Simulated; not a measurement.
**The substitutional impurity Rb_B in BP (F-43m) at charge −1**

How does the lattice of BP (F-43m) respond to Rb_B at charge −1, and which states lie at the filling edge? The model is a cell of 54 host atoms with 1 B taken out and 1 Rb put in.

Program: an electronic-structure code. Level of theory: plane-wave PAW DFT, r2SCAN; relaxation and single points of a defect supercell at fixed charge in a uniform background. Results are calculated unless marked as measured.

## (1) The starting structure

The cell holds 54 atoms: 26 B, 27 P and 1 Rb. Its edges and angles: a = 9.623 Å, b = 9.623 Å, c = 9.623 Å, α = 60.0°, β = 60.0°, γ = 60.0°. It derives from BP (space group F-43m). Nearest the centre at fractional (0.667, 0.333, 0.667): Rb47 at 0.00 Å, P22 at 1.96 Å, P40 at 1.96 Å, P24 at 1.96 Å, P28 at 1.96 Å, B41 at 3.21 Å, B35 at 3.21 Å, B29 at 3.21 Å. The cell carries charge −1.

Structure file:

```xyz
54
Lattice="0.0000 6.8046 6.8046 6.8046 0.0000 6.8046 6.8046 6.8046 0.0000" Properties=species:S:1:pos:R:3 pbc="T T T"
B     0.0000    0.0000    0.0000
P     3.4023    3.4023    3.4023
B     2.2682    2.2682    0.0000
P     5.6705    5.6705    3.4023
B     4.5364    4.5364    0.0000
P     7.9386    7.9386    3.4023
B     2.2682    0.0000    2.2682
P     5.6705    3.4023    5.6705
B     4.5364    2.2682    2.2682
P     7.9386    5.6705    5.6705
B     6.8046    4.5364    2.2682
P    10.2068    7.9386    5.6705
B     4.5364    0.0000    4.5364
P     7.9386    3.4023    7.9386
B     6.8046    2.2682    4.5364
P    10.2068    5.6705    7.9386
B     9.0727    4.5364    4.5364
P    12.4750    7.9386    7.9386
B     0.0000    2.2682    2.2682
P     3.4023    5.6705    5.6705
B     2.2682    4.5364    2.2682
P     5.6705    7.9386    5.6705
B     4.5364    6.8046    2.2682
P     7.9386   10.2068    5.6705
B     2.2682    2.2682    4.5364
P     5.6705    5.6705    7.9386
B     4.5364    4.5364    4.5364
P     7.9386    7.9386    7.9386
B     6.8046    6.8046    4.5364
P    10.2068   10.2068    7.9386
B     4.5364    2.2682    6.8046
P     7.9386    5.6705   10.2068
B     6.8046    4.5364    6.8046
P    10.2068    7.9386   10.2068
B     9.0727    6.8046    6.8046
P    12.4750   10.2068   10.2068
B     0.0000    4.5364    4.5364
P     3.4023    7.9386    7.9386
B     2.2682    6.8046    4.5364
P     5.6705   10.2068    7.9386
B     4.5364    9.0727    4.5364
P     7.9386   12.4750    7.9386
B     2.2682    4.5364    6.8046
P     5.6705    7.9386   10.2068
B     4.5364    6.8046    6.8046
P     7.9386   10.2068   10.2068
Rb    6.8046    9.0727    6.8046
P    10.2068   12.4750   10.2068
B     4.5364    4.5364    9.0727
P     7.9386    7.9386   12.4750
B     6.8046    6.8046    9.0727
P    10.2068   10.2068   12.4750
B     9.0727    9.0727    9.0727
P    12.4750   12.4750   12.4750
```

The host's dielectric constants go in as inputs: 9.31 for the electrons alone, 9.42 with the ions, computed on the host (DFPT, PBEsol, on the r2SCAN cell), and a cell off the functional's own equilibrium shifts the ionic part.

The cell's shortest repeat is 9.6 Å.

Spin is on, and the cell's moment is fixed at 1 μB.

## (2) Relaxing the atoms, r2SCAN

Random displacements of about 0.05 Å break the site symmetry at the start, so that the relaxation can reach a distorted minimum if there is one. Forces are taken on a 2×2×2 shifted mesh. The cell holds 1 electron more than the neutral one, with a uniform background that keeps it neutral on the whole. The electron count is odd, so at least one spin is unpaired; this run locks the moment at 1 μB.

qm1_M1.relax/input.yaml

```yaml
crystal:
  lattice:
    - [0.0, 2.26818541, 2.26818541]
    - [2.26818541, 0.0, 2.26818541]
    - [2.26818541, 2.26818541, 0.0]
  atoms:
    - { symbol: B, position: [0.0, 0.0, 0.0] }
    - { symbol: P, position: [0.75, 0.75, 0.75] }
  supercell: [3, 3, 3]
  defects: [{ substitution: { at: 46, symbol: Rb } }]
total_charge: -1
basis:
  ecutwfc: 500
  xc_grid: 2
hamiltonian:
  xc: r2scan
  pseudopotentials: { kind: paw, paw: { folder: soft_1 } }
kpoints:
  mp_grid: { grid: [2, 2, 2], shift: [0.5, 0.5, 0.5] }
magnetization:
  spin_polarized: true
  initial_magnetization: 1
  spin_locking: { lock_magnetization: hard }
scf:
  occupations: { method: fixed }
  max_iter: 60
output:
  forces: true
  charged_corrections: { epsilon: 9.31, static_epsilon: 9.42 }
relax:
  f_tol: 0.02
  max_steps: 80
  random_displacement: { amplitude: 0.05, seed: 2128 }
checkpoint:
  write: "../qm1_M1.relax.run"
  compress: false
  write_wavefunctions: true
  write_every: 100000
```

On the command line:

```console
$ dft run input.yaml --threads 4 --pin off --max-ram 7536MiB --backend cpu --events-out ev --progress --plain --runs-dir out
```

Numbers of over 12 decimals in the logs are rounded to 6 here.

The log of the run:

```text
[... repeated set-up lines and file paths are left out, and long positions are rounded to six places ...]
Warning: This run holds its total moment fixed (magnetization.spin_locking.lock_magnetization: hard) and mixes its density by anderson or broyden (scf.mixing.algorithm, typed or taken by auto). [...]
Engine: dft, aarch64-unknown-linux-gnu
Pseudopotentials: kind: paw
Pseudopotential: B, paw, valence charge 3, recommended cutoff 500 eV (meta_gga), soft_1/B.paw
Pseudopotential: P, paw, valence charge 5, recommended cutoff 500 eV (meta_gga), soft_1/P.paw
Pseudopotential: Rb, paw, valence charge 9, recommended cutoff 500 eV (meta_gga), soft_1/Rb.paw
Functional definition: r2SCAN
  parameter k0 = 0.174
  parameter k1 = 0.065
  parameter a1 = 4.9479
  exchange = r2scan_x(k0 = k0, k1 = k1, a1 = a1)
  correlation = r2scan_c
Crystal: 54 atoms, lattice volume = 630.129 Å³
Basis set: ecut = 500 eV, 16049 PW (Γ), exchange–correlation on 144×144×144 points (8 copies of the dense FFT grid, shifted against one another)
Bands: 166, of which v1, the nominal top of the filled ones, is band 112 counted from 1 (111 counted from 0)
Symmetry: 1 space group operations
k-points: 4 of 8 (time reversal used)
Non-local potential: B, projectors of the file, l = 0: 2, l = 1: 2, l = 2: 1
Non-local potential: P, projectors of the file, l = 0: 2, l = 1: 2, l = 2: 1
Non-local potential: Rb, projectors of the file, l = 0: 3, l = 1: 2, l = 2: 2
PAW form: soft (Blöchl's): semilocal exchange-correlation on the pseudo side does not see the compensation charge
PAW frozen core: B, regenerated for the run's functional (the file was generated under x = pbe(κ = 0.804, μ = 0.219515), c = pbe(β = 0.066725))
PAW frozen core: P, regenerated for the run's functional (the file was generated under x = pbe(κ = 0.804, μ = 0.219515), c = pbe(β = 0.066725))
PAW frozen core: Rb, regenerated for the run's functional (the file was generated under x = pbe(κ = 0.804, μ = 0.219515), c = pbe(β = 0.066725))
PAW one-centre angular grid: B, 302 points (default); XC on 223 of its mesh's 2233 points in the sphere
PAW one-centre angular grid: P, 302 points (default); XC on 160 Gauss nodes
PAW one-centre angular grid: Rb, 302 points (default); XC on 160 Gauss nodes
Initial density: superposition of atomic densities (chi_scale 0.1, normalization cell, long waves kept (reshape's long-wave potential 0.07 eV rms))
Starting moments: Σ|m| = 1 μB on 54 of 54 sites
Initial wavefunctions: pseudopotential atomic-orbital guess
Functional: x = r2scan, c = r2scan; τ floored in thin density (d = 2e-4 eV/Å³)
SCF iter   1: F=—  HF=-27846.160125 eV  |F-HF|=—  |Δ(HF+E_count)|=         —  Δρ=4.25e-2 (↑4.25e-2 ↓4.16e-2)  dr2=6.61e1  dr2_τ=1.44e0  dr2_m=2.01e-2  M=1.000 μB ∫|m|=1.001 μB  β_m=1.20  ethr=3.10e-3  ⟨swp⟩=6.0  Hψ=5280  notcnv=0  defer=416
preconditioner: auto → Resta (q_TF=auto, 2.295 Å⁻¹)  ε∞=4.5  [insulator: Δε(μ)=0.099 eV  Ē_g=11.751 eV  n_scr=136 (ndim 8)  ℏωp=22.0 eV  f_vac=0.000  ε∞_Penn≈4.5]
spin=Collinear: Resta preconditioning applied to the charge; magnetization (m = ρ↑ − ρ↓) channel mixes plain (no charge-response kernel on spin).
SCF iter   2: F=—  HF=-27837.739694 eV  |F-HF|=—  |Δ(HF+E_count)|=    8.42e0  Δρ=2.91e-2 (↑2.90e-2 ↓2.91e-2)  dr2=2.56e1  dr2_τ=5.57e-2  dr2_m=7.29e-3  M=1.000 μB ∫|m|=1.073 μB  β_m=1.20  ethr=3.10e-3  ⟨swp⟩=3.6  Hψ=2203  notcnv=0  defer=419  κ⁻¹=1.0e0(r=1)
SCF iter   3: F=—  HF=-27834.160709 eV  |F-HF|=—  |Δ(HF+E_count)|=    3.58e0  Δρ=1.22e-2 (↑1.22e-2 ↓1.19e-2)  dr2=3.42e0  dr2_τ=1.24e-2  dr2_m=5.36e-3  M=1.000 μB ∫|m|=1.212 μB  β_m=1.20  ethr=3.10e-3  ⟨swp⟩=4.0  Hψ=2292  notcnv=0  defer=415  κ⁻¹=4.6e-2(r=2)
SCF iter   4: F=—  HF=-27833.955304 eV  |F-HF|=—  |Δ(HF+E_count)|=   2.05e-1  Δρ=6.08e-3 (↑6.01e-3 ↓6.08e-3)  dr2=9.18e-1  dr2_τ=3.44e-3  dr2_m=4.57e-4  M=1.000 μB ∫|m|=1.143 μB  β_m=1.20  ethr=1.54e-3  ⟨swp⟩=2.2  Hψ=1455  notcnv=0  defer=418  κ⁻¹=1.5e-2(r=3)
SCF iter   5: F=—  HF=-27833.924235 eV  |F-HF|=—  |Δ(HF+E_count)|=   3.11e-2  Δρ=1.96e-3 (↑1.96e-3 ↓1.96e-3)  dr2=1.11e-1  dr2_τ=3.47e-4  dr2_m=1.46e-4  M=1.000 μB ∫|m|=1.111 μB  β_m=1.20  ethr=4.12e-4  ⟨swp⟩=4.0  Hψ=1880  notcnv=0  defer=420  κ⁻¹=1.1e-3(r=4)
SCF iter   6: F=—  HF=-27833.929624 eV  |F-HF|=—  |Δ(HF+E_count)|=   5.39e-3  Δρ=7.90e-4 (↑7.78e-4 ↓7.90e-4)  dr2=1.26e-2  dr2_τ=1.37e-4  dr2_m=7.27e-5  M=1.000 μB ∫|m|=1.122 μB  β_m=1.20  ethr=4.98e-5  ⟨swp⟩=3.5  Hψ=1885  notcnv=0  defer=420  κ⁻¹=2.3e-4(r=5)
SCF iter   7: F=—  HF=-27833.933025 eV  |F-HF|=—  |Δ(HF+E_count)|=   3.40e-3  Δρ=4.17e-4 (↑4.17e-4 ↓4.17e-4)  dr2=2.18e-3  dr2_τ=6.59e-5  dr2_m=9.15e-6  M=1.000 μB ∫|m|=1.121 μB  β_m=1.20  ethr=5.64e-6  ⟨swp⟩=3.0  Hψ=1847  notcnv=0  defer=420  κ⁻¹=2.5e-5(r=6)
SCF iter   8: F=—  HF=-27833.933926 eV  |F-HF|=—  |Δ(HF+E_count)|=   9.01e-4  Δρ=1.78e-4 (↑1.78e-4 ↓1.77e-4)  dr2=3.89e-4  dr2_τ=1.04e-5  dr2_m=4.32e-6  M=1.000 μB ∫|m|=1.119 μB  β_m=1.20  ethr=9.79e-7  ⟨swp⟩=2.0  Hψ=2207  notcnv=0  defer=420  κ⁻¹=7.3e-6(r=7)
SCF iter   9: F=—  HF=-27833.934177 eV  |F-HF|=—  |Δ(HF+E_count)|=   2.51e-4  Δρ=4.15e-5 (↑4.15e-5 ↓4.10e-5)  dr2=3.42e-5  dr2_τ=2.50e-7  dr2_m=1.18e-6  M=1.000 μB ∫|m|=1.118 μB  β_m=1.20  ethr=1.74e-7  ⟨swp⟩=3.0  Hψ=2113  notcnv=0  defer=420  κ⁻¹=1.2e-6(r=8)
SCF iter  10: F=—  HF=-27833.934188 eV  |F-HF|=—  |Δ(HF+E_count)|=   1.16e-5  Δρ=1.71e-5 (↑1.59e-5 ↓1.71e-5)  dr2=5.44e-6  dr2_τ=1.02e-7  dr2_m=1.27e-7  M=1.000 μB ∫|m|=1.119 μB  β_m=1.20  ethr=4.48e-9  ⟨swp⟩=6.0  Hψ=4144  notcnv=0  κ⁻¹=3.4e-7(r=8)
SCF iter  11: F=—  HF=-27833.934188 eV  |F-HF|=—  |Δ(HF+E_count)|=   6.71e-7  Δρ=7.83e-6 (↑7.46e-6 ↓7.83e-6)  dr2=1.10e-6  dr2_τ=3.82e-8  dr2_m=3.04e-8  M=1.000 μB ∫|m|=1.119 μB  β_m=1.20  ethr=2.44e-9  ⟨swp⟩=4.2  Hψ=3196  notcnv=0  κ⁻¹=5.2e-7(r=8)
SCF iter  12: F=-27833.934187 eV  HF=-27833.934187 eV  |F-HF|=8.47e-8  |Δ(HF+E_count)|=   3.68e-7  Δρ=3.63e-6 (↑3.63e-6 ↓3.42e-6)  dr2=2.17e-7  dr2_τ=1.13e-8  dr2_m=5.25e-9  M=1.000 μB ∫|m|=1.119 μB  ethr=4.91e-10  ⟨swp⟩=4.0  Hψ=3174  notcnv=0
SCF 1 converged in 12 iterations: F = -27833.934187 eV  dr2 = 2.17e-7
  greatest PAW one-centre occupation: 0.980 electrons in one spin orbital (limit 2), on the Rb atom at site 46 (counted from 0), in its partial waves of l = 0
relax step   1: F+E_penalty+E_count = -27833.93418721 eV  Δ(F+E_penalty+E_count) = +0.000e0 eV  max|allowed force component| = 9.771e0 eV/Å  Δτ_max = 0.0000 Å  (12 SCF iters, dr2 threshold 1.00e-5 eV, accepted)
[... the SCF cycles and remarks between the steps are left out from here to the last step ...]
[...]
SCF iter   5: F=—  HF=-27851.028726 eV  |F-HF|=—  |Δ(HF+E_count)|=   1.47e-6  Δρ=7.18e-6 (↑6.94e-6 ↓7.18e-6)  dr2=1.21e-6  dr2_τ=3.43e-9  dr2_m=2.16e-8  M=1.000 μB ∫|m|=1.116 μB  β_m=1.20  ethr=3.26e-9  ⟨swp⟩=2.4  Hψ=1903  notcnv=0  defer=409  κ⁻¹=1.2e-3(r=4)
SCF iter   6: F=—  HF=-27851.028726 eV  |F-HF|=—  |Δ(HF+E_count)|=   2.21e-7  Δρ=3.24e-6 (↑3.24e-6 ↓3.22e-6)  dr2=2.25e-7  dr2_τ=1.34e-9  dr2_m=4.03e-9  M=1.000 μB ∫|m|=1.116 μB  β_m=1.20  ethr=5.44e-10  ⟨swp⟩=3.0  Hψ=1846  notcnv=0  defer=409  κ⁻¹=5.9e-4(r=5)
SCF iter   7: F=—  HF=-27851.028726 eV  |F-HF|=—  |Δ(HF+E_count)|=   7.23e-8  Δρ=1.67e-6 (↑1.55e-6 ↓1.67e-6)  dr2=5.59e-8  dr2_τ=4.32e-10  dr2_m=2.63e-9  M=1.000 μB ∫|m|=1.116 μB  β_m=1.20  ethr=4.48e-11  ⟨swp⟩=5.0  Hψ=3576  notcnv=0  κ⁻¹=1.7e-4(r=6)
SCF iter   8: F=—  HF=-27851.028726 eV  |F-HF|=—  |Δ(HF+E_count)|=   2.18e-8  Δρ=9.80e-7 (↑9.80e-7 ↓9.58e-7)  dr2=2.08e-8  dr2_τ=1.28e-10  dr2_m=4.01e-10  M=1.000 μB ∫|m|=1.116 μB  β_m=1.20  ethr=2.50e-11  ⟨swp⟩=4.9  Hψ=3289  notcnv=0  κ⁻¹=2.8e-5(r=7)
SCF iter   9: F=—  HF=-27851.028726 eV  |F-HF|=—  |Δ(HF+E_count)|=   6.93e-9  Δρ=4.68e-7 (↑4.36e-7 ↓4.68e-7)  dr2=4.16e-9  dr2_τ=3.54e-11  dr2_m=2.92e-10  M=1.000 μB ∫|m|=1.116 μB  β_m=1.20  ethr=9.32e-12  ⟨swp⟩=4.5  Hψ=3188  notcnv=0  κ⁻¹=7.5e-6(r=8)
SCF iter  10: F=-27851.028726 eV  HF=-27851.028726 eV  |F-HF|=3.64e-12  |Δ(HF+E_count)|=   2.33e-9  Δρ=2.43e-7 (↑2.01e-7 ↓2.43e-7)  dr2=1.06e-9  dr2_τ=8.15e-12  dr2_m=7.99e-11  M=1.000 μB ∫|m|=1.116 μB  ethr=1.87e-12  ⟨swp⟩=3.5  Hψ=2448  notcnv=0
SCF 17 converged in 10 iterations: F = -27851.028726 eV  dr2 = 1.06e-9
relax step  17: F+E_penalty+E_count = -27851.02872618 eV  Δ(F+E_penalty+E_count) = -4.150e-4 eV  max|allowed force component| = 4.409e-3 eV/Å  Δτ_max = 0.0037 Å  (10 SCF iters, accepted)
NSCF: frozen V_eff on 4 k-points
the band table was solved once a step of the walk had ended and its energy, with any forces and stress, was formed, with the checks that follow a solve (7928 applications of the Hamiltonian). They found nothing against the state; [...]
iter 1 solved again at ethr=1.00e-12 eV; its pass at ethr=3.10e-3 eV (dr2=1.06e-9 eV) is discarded
SCF iter   1: F=—  HF=-27851.028726 eV  |F-HF|=—  |Δ(HF+E_count)|=         —  Δρ=2.42e-7 (↑2.01e-7 ↓2.42e-7)  dr2=1.06e-9  dr2_τ=8.16e-12  dr2_m=7.95e-11  M=1.000 μB ∫|m|=1.116 μB  β_m=1.20  ethr=1.00e-12  ⟨swp⟩=2.0  Hψ=4578  notcnv=0
SCF iter   2: F=-27851.028726 eV  HF=-27851.028726 eV  |F-HF|=2.47e-10  |Δ(HF+E_count)|=  4.29e-10  Δρ=1.85e-7 (↑1.37e-7 ↓1.85e-7)  dr2=8.31e-10  dr2_τ=2.83e-12  dr2_m=2.10e-11  M=1.000 μB ∫|m|=1.116 μB  ethr=1.00e-12  ⟨swp⟩=2.4  Hψ=2247  notcnv=0
SCF 18 converged in 2 iterations: F = -27851.028726 eV  dr2 = 8.31e-10
NSCF: frozen V_eff on 4 k-points
the band table was solved once a step of the walk had ended and its energy, with any forces and stress, was formed, with the checks that follow a solve (4871 applications of the Hamiltonian). They found nothing against the state; [...]
SCF converged after 2 iterations
Stability not checked: this state was not tested for a lower state beside it, because the mixer in use, unlike msr1, does not test its closes by its own steps (another_mixer; see scf.mixing.algorithm and scf.lower_state_search)
Magnetization: 1.0000 μB (112.0000 up, 111.0000 down)
Absolute magnetization: 1.1188 μB (∫|ρ↑−ρ↓|, with the PAW one-centre terms)
Spin contamination: 0.0076 ħ² per cell (⟨S²⟩ above its minimum at these occupations)
Per-site moments (μB) at R_I (Å): [(-4.904125001417196e-5, 0.809249), (0.011712, 0.806807), (0.000638901, 0.808927), [... 51 left out ...]
Free energy (F): -27851.028726 eV
Harris-Foulkes:  -27851.028726 eV  (|F-HF|=2.47e-10)
Internal energy: -27851.028726 eV  (E = F + TS)
E sigma→0 (E₀):  -27851.028726 eV
Fermi energy:    10.427269 (↑ 10.448745, ↓ 10.402577) eV
--- Per-component energies (eV) ---
  E_band       = 546.571969
  E_kinetic    = 3450.688437
  E_local      = -2008.154064  (includes V_loc(G=0)·N_el)
  E_nonlocal   = 1237.578109
  E_hartree    = 560.863930
  E_xc         = -2851.125442
  E_vxc        = -3078.387630  (∫ρ·V_xc dr)
  E_paw        = -19994.288382  (= ΣΔE_a)
  E_vpaw       = -317.785981  (= ΣTr[D̂ρ^β])
  E_aug_tail   = -0.000002  (compensation charges beyond the density's cutoff)
  E_vtau       = 140.905219  (kinetic-family band-sum trace: ∫τ·v_τ [+ j·A + Jᵃ·Aᵃ] dr)
  E_ewald      = -8243.512147
  E_core_change = -3.079166  (= ΣΔE_core)
  E_smearing   = -0.000000  (= −TS)
  E_closure    = 0.000000  (closes the sum)
  E_deformation_potential = -16.797266  (in the stress; not in F)
  Σ components = -27851.028726   (vs F -27851.028726, Δ=0.00e0)
--- Forces (eV/Å), atoms counted from 1 ---
  atom   1  B     -0.00008933     0.00003304    -0.00003074
  atom   2  P     -0.00022250     0.00010138     0.00271064
  [... 19 atoms left out ...]
  atom  22  P      0.00061131    -0.00099355    -0.00217892
  [... 1 atom left out ...]
  atom  24  P     -0.00096848     0.00191845    -0.00439545
  atom  25  B      0.00220810     0.00001431    -0.00135114
  [... 2 atoms left out ...]
  atom  28  P     -0.00134754    -0.00058975     0.00023421
  atom  29  B      0.00014965     0.00009650     0.00017829
  [... 5 atoms left out ...]
  atom  35  B      0.00075654    -0.00048676     0.00042421
  [... 4 atoms left out ...]
  atom  40  P      0.00395638    -0.00166267    -0.00102313
  atom  41  B     -0.00122172    -0.00243653    -0.00131301
  [... 3 atoms left out ...]
  atom  45  B      0.00046084     0.00006331    -0.00233365
  [... 1 atom left out ...]
  atom  47  Rb     0.00015811     0.00106419    -0.00051862
  [... 7 atoms left out ...]
  max |Σ_I F_I| component: 1.42e-3 eV/Å
--- Charged-cell corrections in eV (Makov–Payne, q = -1.000 e, ε = 9.420) ---
  F (periodic)     = -27851.028726  (uncorrected; the corrections below are reported, never added to it)
  E_corr1          = +0.257494  (monopole, q²α_M/2εL)
  F Makov-Payne    = -27850.771232  (F + E_corr1; no measured alignment; for a localised charge, not one spread in a band: unchecked)
  no potential alignment in this run, which stands beside a crystal: run the host's input off dft write-host-input, and read the two finished runs by dft place-levels (neither reads a slab, a wire or a sheet, whose cell leaves a vacuum)
--- Band table (eV; the first three rows and the last of 8) ---
  k-point 0 ↑: bands = ["-17.6461", "-6.8307", "-5.8952", "-5.4587", [... 158 left out ...] "16.5105", "16.5521", "16.6447", "16.8185"]
  k-point 1 ↑: bands = ["-17.6461", "-6.5695", "-6.1692", "-5.8201", [... 158 left out ...] "15.9493", "16.0022", "16.0433", "16.1202"]
  [... further k-points left out ...]
--- Relaxed structure (17 steps of the walk, 14 accepted, 0 SCFs on fresh bases) ---
  F+E_penalty+E_count = -27851.02872618 eV   max|allowed force component| = 4.409e-3 eV/Å
  atoms:
    - { symbol: B, position: [-0.000884, 0.003036, -0.000601] }
    - { symbol: P, position: [0.247383, 0.253715, 0.249826] }
    [... 19 atoms left out ...]
    - { symbol: P, position: [0.545061, 0.221714, 0.544702] }
    [... 1 atom left out ...]
    - { symbol: P, position: [0.549072, 0.226865, 1.009200] }
    - { symbol: B, position: [0.326491, 0.339463, -0.000298] }
    [... 2 atoms left out ...]
    - { symbol: P, position: [0.577170, 0.602146, 0.576991] }
    - { symbol: B, position: [0.326401, 0.339282, 0.668524] }
    [... 5 atoms left out ...]
    - { symbol: B, position: [0.333935, 0.669246, 0.665235] }
    [... 4 atoms left out ...]
    - { symbol: P, position: [1.017331, 0.223348, 0.546517] }
    - { symbol: B, position: [0.665161, -0.005533, 0.664773] }
    [... 3 atoms left out ...]
    - { symbol: B, position: [0.668504, 0.339901, 0.326012] }
    [... 1 atom left out ...]
    - { symbol: Rb, position: [0.692957, 0.256253, 0.686473] }
    [... 7 atoms left out ...]
```

Elapsed: 19 min, on 4 threads of Arm Neoverse V1, shared host; peak memory 3.6 GiB.

Relaxation path:

| step | energy less that of the first step (eV) | largest force component (eV/Å) |
| --- | --- | --- |
| 1 | 0.0000 | 9.7709 |
| 2 | -8.8484 | 5.8053 |
| 3 | -13.9242 | 3.0729 |
| 4 | -15.9030 | 1.8995 |
| 5 | -16.7415 | 0.8900 |
| 6 | -16.9258 | 0.4069 |
| 7 | -16.9677 | 0.2935 |
| 8 | -17.0408 | 0.1905 |
| 9 | -17.0428 | 0.3576 |
| 10 | -17.0846 | 0.1298 |
| 11 | -17.0775 | 0.2270 |
| 12 | -17.0934 | 0.0582 |
| 13 | -17.0941 | 0.0407 |
| 14 | -17.0941 | 0.0475 |
| 15 | -17.0941 | 0.0407 |
| 16 | -17.0941 | 0.0475 |
| 17 | -17.0945 | 0.0044 |

Relaxation steps 11, 14, 16 were tried and not accepted.

The atoms that moved most (Å, from the sites as typed, ahead of the random displacement, the mean shift of all atoms taken out):

| atom | dx | dy | dz | length |
| --- | --- | --- | --- | --- |
| P22 | -0.454 | -0.523 | -0.451 | 0.826 |
| P40 | -0.430 | 0.435 | 0.505 | 0.793 |
| P24 | 0.474 | 0.397 | -0.389 | 0.730 |
| Rb47 | -0.388 | 0.314 | -0.344 | 0.606 |
| P28 | 0.087 | -0.085 | 0.088 | 0.150 |
| B41 | -0.049 | -0.023 | -0.046 | 0.071 |
| B11 | 0.061 | 0.006 | 0.034 | 0.071 |
| B43 | 0.040 | 0.008 | 0.056 | 0.070 |

The largest force component ends at 0.0044 eV/Å, within the tolerance of 0.02 eV/Å. The energy fell by 17.09 eV, counted from the randomly displaced start.

Neighbours of Rb47 at the end:

| atom | distance (Å) |
| --- | --- |
| P24 | 2.618 |
| P22 | 2.620 |
| P40 | 2.625 |
| P28 | 2.718 |
| B41 | 2.778 |
| B5 | 2.797 |
| B37 | 2.825 |
| P52 | 3.203 |
| P36 | 3.229 |
| P54 | 3.249 |
| B45 | 3.251 |

[end of part 1 of 2]

[Logs are printed without paths, hosts, clocks, repeated set-up lines and the standing remarks that a program may print on its own settings, such as how far it seeks lower states.]

[Hosts, paths, dates, database ids (printed as entryN), source tags and the programs' standing remarks are cut or masked in the printed files.]

[A defect's name tells the site on which it was built; relaxed atoms can leave that site.]

[For some hosts the program warned that the k-mesh of the response run may be too coarse for force constants and the static dielectric constant; such warnings are not shown here.]
